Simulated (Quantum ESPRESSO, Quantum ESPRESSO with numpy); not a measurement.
# SrO: deformation potentials from strained cells, part 3 of 3

What does a small strain do to the gap and valleys of SrO? The cell was relaxed beforehand at this level; its volume lies 6.1 % under that of the starting entry.

Quantum ESPRESSO 7.5; DFT LDA, scalar-relativistic, plane waves, PseudoDojo norm-conserving pseudopotentials.

So far. Step 14 (Ground state of the strained cell: along z, -1 %): The run ends at a pressure of 0.94 GPa.

## (15) Strained cell: along z, -1 %

Contents of bands.in:

```
 &control
  verbosity = 'high'
    calculation='bands',
    prefix='x',
    outdir='./tmp',
    pseudo_dir='./pseudo',
 /
 &system
  nbnd = 23
    ibrav=0,
    nat=4,
    ntyp=2,
    ecutwfc=84.0,
    occupations='fixed',
 /
 &electrons
  diago_full_acc = .true.
  diago_thr_init = 1.0d-9
    conv_thr=1.0d-10,
    mixing_beta=0.7,
    electron_maxstep=100,
 /
ATOMIC_SPECIES
 Sr     87.6200  Sr.upf
 O      15.9990  O.upf
CELL_PARAMETERS angstrom
     4.186757247    0.000000000    0.000000000
    -2.093378623    3.625838136    0.000000000
     0.000000000    0.000000000    4.995874129
ATOMIC_POSITIONS crystal
 Sr     0.333333333   0.666666667   0.937500000
 Sr     0.666666667   0.333333333   0.437500000
 O      0.333333333   0.666666667   0.437500000
 O      0.666666667   0.333333333   0.937500000
K_POINTS crystal
 2
   0.000000000  0.000000000  0.000000000 1
   0.000000000  0.000000000  0.000000000 1
```

On the command line:

```console
OMP_NUM_THREADS=1 mpirun -n 4 pw.x -nk 4 -in bands.in > bands.out
```

Output:

```text
[banner, memory and clock lines left out]
Program PWSCF v.7.5

     Atomic positions and unit cell read from directory:
     ./tmp/x.save/

     Message from routine setup:
     using ibrav=0 with symmetry is DISCOURAGED, use correct ibrav instead

     Message from routine divide_et_impera:
     suboptimal parallelization: some nodes have no k-points

     G-vector sticks info

     bravais-lattice index     =            0
     lattice parameter (alat)  =       7.9118  a.u.
     unit-cell volume          =     511.7929 (a.u.)^3
     number of atoms/cell      =            4
[...]
ethr =  1.00E-09,  avg # of iterations = 50.0

     End of band structure calculation

          k = 0.0000 0.0000 0.0000 (  6651 PWs)   bands (ev):

   -25.5414 -25.3030  -8.4228  -8.3804  -8.2807  -7.7573  -7.7573  -7.3602
    -7.3602  -7.1307   5.1660   5.1660   5.4271   5.4271   6.2194   6.3745
     9.0149  12.5322  12.5322  13.8419  14.8657  15.2461  15.2461

          k = 0.0000 0.0000 0.0000 (  6651 PWs)   bands (ev):

   -25.5414 -25.3030  -8.4228  -8.3804  -8.2807  -7.7573  -7.7573  -7.3602
    -7.3602  -7.1307   5.1660   5.1660   5.4271   5.4271   6.2194   6.3745
     9.0149  12.5322  12.5322  13.8419  14.8657  15.2461  15.2461

     XML data file, pseudopotentials, collected wavefunctions
```

Run time: 2.4 s. Hardware: 4 MPI ranks of Arm Neoverse V2, shared host; peak memory 0.24 GiB.

From the highest filled level of the list; bands 1 to 16 are filled. Levels at the listed points:

```
k1  k2  k3  band 14 (eV)  band 15 (eV)  band 16 (eV)  band 17 (eV)  band 18 (eV)  band 19 (eV)
 0   0   0       -0.9474        -0.155             0          2.64         6.158         6.158
 0   0   0       -0.9474        -0.155             0          2.64         6.158         6.158
```

## (16) Deformation potentials

Levels of different cells share no zero. Differences between bands need none; single edges are taken against the potential at the nuclei and a deep semicore band.

This step: DFT LDA, scalar-relativistic, plane waves, PseudoDojo norm-conserving pseudopotentials (Quantum ESPRESSO with numpy post-processing).

Numbers from this step:

- modulus for uniform scaling (Voigt): 84.2 GPa
- conduction volume potential: 0.898 eV, from the deepest semicore band
- valence volume potential: 3.871 eV, from the deepest semicore band
- longitudinal constants: 108.6, 108.6, 185.6 GPa, along x, y and z of the run's Cartesian frame, ions relaxed
- effective acoustic potentials: 1.46, 3.81 eV, electrons and holes, as the scattering model takes them: the volume part, with a shear part where a uniaxial potential or b and d were obtained; below cubic symmetry the r.m.s. over the strain directions that were run, each counted once
- bulk modulus: 83.7 GPa
- volume deformation potential of the gap: -2.973 eV, dE_gap/dlnV
- pressure coefficient of the gap: 39.2 meV/GPa

Central differences at +-0.01; hydro per unit volume strain; mean over a degenerate set; potential at the nuclei: smooth potential under a Gaussian of 0.2 Å, mean over atoms; neither reference gives absolute potentials. Deformation, by row:

```
strain        band  point  kx (Å⁻¹)  ky (Å⁻¹)  kz (Å⁻¹)  dE/d(strain), from the electrostatic potential at the nuclei (eV)  the same from the deepest semicore band (eV)  lowest branch less the mean (eV)  highest branch less the mean (eV)
 hydro  conduction      Γ         0         0         0                                                             -0.005                                         0.898                                 -                                  -
 hydro     valence      Γ         0         0         0                                                              2.968                                         3.871                                 -                                  -
    xx  conduction      Γ         0         0         0                                                             -0.694                                         0.332                                 -                                  -
    xx     valence      Γ         0         0         0                                                               4.26                                         5.286                                 -                                  -
    zz  conduction      Γ         0         0         0                                                              1.371                                         2.035                                 -                                  -
    zz     valence      Γ         0         0         0                                                              0.374                                         1.038                                 -                                  -
```

One per cent more volume, by uniform scaling, moves the gap of 2.65 eV by -30 meV.

## (17) Outcome

```json
{"modulus for uniform scaling (Voigt)": "84.2 GPa", "conduction volume potential": "0.898 eV, from the deepest semicore band", "valence volume potential": "3.871 eV, from the deepest semicore band", "longitudinal constants": "108.6, 108.6, 185.6 GPa, along x, y and z of the run's Cartesian frame, ions relaxed", "effective acoustic potentials": "1.46, 3.81 eV, electrons and holes, as the scattering model takes them: the volume part, with a shear part where a uniaxial potential or b and d were obtained; below cubic symmetry the r.m.s. over the strain directions that were run, each counted once", "bulk modulus": "83.7 GPa", "volume deformation potential of the gap": "-2.973 eV, dE_gap/dlnV", "pressure coefficient of the gap": "39.2 meV/GPa"}
```

The gap changes by -2.97 eV per unit of uniform volume strain, and by 39 meV per GPa of hydrostatic pressure. Uniform shrinking of the cell opens the gap. Pressure strains the axes unevenly, so the pressure coefficient follows from the strain along each axis and is not the volume potential over the bulk modulus. Differences between bands need no reference. Shifts of a single edge depend on the reference, and neither one used here is absolute. Spin–orbit coupling is left out, which can shift and split bands of the heavier elements. Below cubic symmetry pressure strains the axes unequally, so the pressure coefficient is built from the potentials along the axes and differs from −a/B.

[Launcher and loader lines and one remark on files are left out of these logs.]

[Logs are printed without paths, hosts, clocks, repeated set-up lines and the standing remarks that a program may print on its own settings, such as how far it seeks lower states.]

[Hosts, paths, dates, database ids (printed as entryN), source tags and the programs' standing remarks are cut or masked in the printed files.]
